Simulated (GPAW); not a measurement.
# Local fields in the dielectric function of LiCl (Fm-3m), part 2 of 2

What do local fields and a kernel do to the response of LiCl (Fm-3m)?

GPAW 26.7.0; LDA and many-body steps on it, plane waves.

So far. Step 4 (ALDA response): The static value is 3.00. Step 5 (RPA response, local-field cutoff (10×10×10 mesh, 45 …): The static value is 3.35.

**6. RPA response, fewer bands (10×10×10 mesh, 6 bands, screening to 50 eV, broadening 0.2 eV)**

Level of this step: linear response, RPA, on LDA, plane waves, PAW (GPAW).

The input, run.py:

```python
import json
import numpy as np
from gpaw.mpi import world
from gpaw.response.df import DielectricFunction

df = DielectricFunction('full.gpw',
    ecut=50,
    nbands=6,
    eta=0.2,
    frequencies={'type': 'nonlinear', 'domega0': 0.05, 'omega2': 10.0},
    intraband=False,
    txt='df.txt')
res = {'optical': {}, 'eels': []}
for d in 'x':
    y0, y = df.get_dielectric_function(direction=d, xc='RPA', filename=None)
    res['optical'][d] = [y0.real, y0.imag, y.real, y.imag]
res['w'] = df.get_frequencies()
for q_c in []:
    res['eels'].append(df.get_eels_spectrum(q_c=q_c, xc='RPA', filename=None))

if world.rank == 0:
    with open('result.json', 'w') as f:
        json.dump(res, f, default=lambda x: x.tolist())
```

Run with:

```sh
$ mpirun -n 4 gpaw python run.py
```

Numbers of over 12 decimals in the logs are rounded to 6 here.

Log:

```text
Using integrator: PointIntegrator
NonLinearFrequencyDescriptor(from 0.000 to 25.076 eV, 247 points)
Nonperiodic BCs:  [False False False]
Using integrator: PointIntegrator
NonLinearFrequencyDescriptor(from 0.000 to 25.076 eV, 247 points)
Nonperiodic BCs:  [False False False]

Calculating chi0 body with:
    Ground state adapter containing:
    Number of spins: 1
    Number of kpoints: 1000
    Number of irreducible kpoints: 47
    Number of completely occupied states: 4
    Number of partially occupied states: 4
    Occupied states memory: 0.565247 M / cpu

[...]
Ground state adapter containing:
    Number of spins: 1
    Number of kpoints: 1000
    Number of irreducible kpoints: 47
    Number of completely occupied states: 4
    Number of partially occupied states: 4
    Occupied states memory: 0.565247 M / cpu

    Linear response parametrization:
    Number of frequency points: 247
    Planewave cutoff: 50.0
    Number of bands: 6
    Number of planewaves: 27
    Broadening (eta): 0.2
Integrating chi0 head and wings.

Symmetries of q_c:
    Direct symmetries (Uq -> q): 48
    Indirect symmetries (TUq -> q): 0
In total 48 allowed symmetries.

  [... matrices ...]
47 groups of equivalent kpoints. 95.3% reduction.

Integral kind: spectral function wings
```

Run time: 3.4 s. Hardware: 4 MPI ranks of Arm Neoverse V1, shared host; peak memory 0.47 GiB; 13 s of CPU time.

Numbers from this step:

```
ε at zero frequency           : 2.476
the same without local fields : 2.616
```

**7. RPA response, scissors (10×10×10 mesh, 45 bands, screening to 50 eV, broadening 0.2 eV)**

run.py: that of step 6 with these lines changed.

```diff
@@ -7,3 +7,3 @@
     ecut=50,
-    nbands=6,
+    nbands=45,
     eta=0.2,
@@ -11,2 +11,3 @@
     intraband=False,
+    eshift=1.0,
     txt='df.txt')
```

Run with:

```sh
$ mpirun -n 4 gpaw python run.py
```

Log:

```text
Using integrator: PointIntegrator
NonLinearFrequencyDescriptor(from 0.000 to 77.361 eV, 369 points)
Nonperiodic BCs:  [False False False]
Using integrator: PointIntegrator
NonLinearFrequencyDescriptor(from 0.000 to 77.361 eV, 369 points)
Nonperiodic BCs:  [False False False]

Calculating chi0 body with:
    Ground state adapter containing:
    Number of spins: 1
    Number of kpoints: 1000
    Number of irreducible kpoints: 47
    Number of completely occupied states: 4
    Number of partially occupied states: 4
    Occupied states memory: 0.565247 M / cpu

[...]
Ground state adapter containing:
    Number of spins: 1
    Number of kpoints: 1000
    Number of irreducible kpoints: 47
    Number of completely occupied states: 4
    Number of partially occupied states: 4
    Occupied states memory: 0.565247 M / cpu

    Linear response parametrization:
    Number of frequency points: 369
    Planewave cutoff: 50.0
    Number of bands: 45
    Number of planewaves: 27
    Broadening (eta): 0.2
Integrating chi0 head and wings.

Symmetries of q_c:
    Direct symmetries (Uq -> q): 48
    Indirect symmetries (TUq -> q): 0
In total 48 allowed symmetries.

  [... matrices ...]
47 groups of equivalent kpoints. 95.3% reduction.

Integral kind: spectral function wings
```

It took 4.6 s on 4 MPI ranks; peak memory 0.8 GiB.

Numbers from this step:

```
ε at zero frequency           : 2.692
the same without local fields : 3.128
```

The static value is 2.69.

**8. RPA response, no empty band (10×10×10 mesh, 4 bands, screening to 30 eV, broadening 0.2 eV)**

run.py: that of step 7 with these lines changed.

```diff
@@ -6,4 +6,4 @@
 df = DielectricFunction('full.gpw',
-    ecut=50,
-    nbands=45,
+    ecut=30,
+    nbands=4,
     eta=0.2,
@@ -11,3 +11,2 @@
     intraband=False,
-    eshift=1.0,
     txt='df.txt')
```

Run with:

```sh
$ mpirun -n 4 gpaw python run.py
```

Log:

```text
Using integrator: PointIntegrator
NonLinearFrequencyDescriptor(from 0.000 to 13.359 eV, 173 points)
Nonperiodic BCs:  [False False False]
Using integrator: PointIntegrator
NonLinearFrequencyDescriptor(from 0.000 to 13.359 eV, 173 points)
Nonperiodic BCs:  [False False False]

Calculating chi0 body with:
    Ground state adapter containing:
    Number of spins: 1
    Number of kpoints: 1000
    Number of irreducible kpoints: 47
    Number of completely occupied states: 4
    Number of partially occupied states: 4
    Occupied states memory: 0.565247 M / cpu

[...]
Ground state adapter containing:
    Number of spins: 1
    Number of kpoints: 1000
    Number of irreducible kpoints: 47
    Number of completely occupied states: 4
    Number of partially occupied states: 4
    Occupied states memory: 0.565247 M / cpu

    Linear response parametrization:
    Number of frequency points: 173
    Planewave cutoff: 30.0
    Number of bands: 4
    Number of planewaves: 15
    Broadening (eta): 0.2
Integrating chi0 head and wings.

Symmetries of q_c:
    Direct symmetries (Uq -> q): 48
    Indirect symmetries (TUq -> q): 0
In total 48 allowed symmetries.

  [... matrices ...]
47 groups of equivalent kpoints. 95.3% reduction.

Integral kind: spectral function wings
```

Wall time 3.3 s (4 MPI ranks); peak memory 0.47 GiB; 13 s of CPU time.

This step gave:

* ε at zero frequency: 1
* the same without local fields: 1

The run ended normally, though the input holds a fault or crude settings.

The fault put into this input: no empty band.

**9. The runs together**

Times are wall times on 4 MPI ranks of Arm Neoverse V1, shared host, good to a factor of about two.

| run | ε(0) | without local fields | time |
| --- | --- | --- | --- |
| RPA response | 2.85 | 3.35 | 17 s |
| ALDA response | 3.00 | 3.35 | 6.4 s |
| RPA response, local-field cutoff (10×10×10 mesh, 45 bands, screening to 15 eV, broadening 0.2 eV) | 3.35 | 3.35 | 5.9 s |
| RPA response, fewer bands (10×10×10 mesh, 6 bands, screening to 50 eV, broadening 0.2 eV) | 2.48 | 2.62 | 3.4 s |
| RPA response, scissors (10×10×10 mesh, 45 bands, screening to 50 eV, broadening 0.2 eV) | 2.69 | 3.13 | 4.6 s |

**10. What came out**

| Property | Result |
| --- | --- |
| RPA response | ε(0) 2.85 |
| ALDA response | ε(0) 3.00 |
| RPA response, local-field cutoff (10×10×10 mesh, 45 bands, screening to 15 eV, broadening 0.2 eV) | ε(0) 3.35 |
| RPA response, fewer bands (10×10×10 mesh, 6 bands, screening to 50 eV, broadening 0.2 eV) | ε(0) 2.48 |
| RPA response, scissors (10×10×10 mesh, 45 bands, screening to 50 eV, broadening 0.2 eV) | ε(0) 2.69 |

**Reading.** In the optical limit the electronic ε(0) is 2.85, against 3.35 without local fields. ALDA response: ε(0) = 3.00. RPA response, local-field cutoff (10×10×10 mesh, 45 bands, screening to 15 eV, broadening 0.2 eV): ε(0) = 3.35. RPA response, fewer bands (10×10×10 mesh, 6 bands, screening to 50 eV, broadening 0.2 eV): ε(0) = 2.48. RPA response, scissors (10×10×10 mesh, 45 bands, screening to 50 eV, broadening 0.2 eV): ε(0) = 2.69. ε(0) converges slowly with a Γ-centred mesh, and this one is not shown settled. Unless a shift is named, the levels are those of the density functional, and only a kernel with a long-range part can bind an exciton.

[Paths, hosts, dates, memory and timing lines, banners, echoed tables and standing remarks are left out of the program output.]

[Logs are printed without paths, hosts, clocks, repeated set-up lines and the standing remarks that a program may print on its own settings, such as how far it seeks lower states.]

[Runs of the session that timed out or met a known fault of the program may be left out.]

[Hosts, paths, dates, database ids (printed as entryN), source tags and the programs' standing remarks are cut or masked in the printed files.]
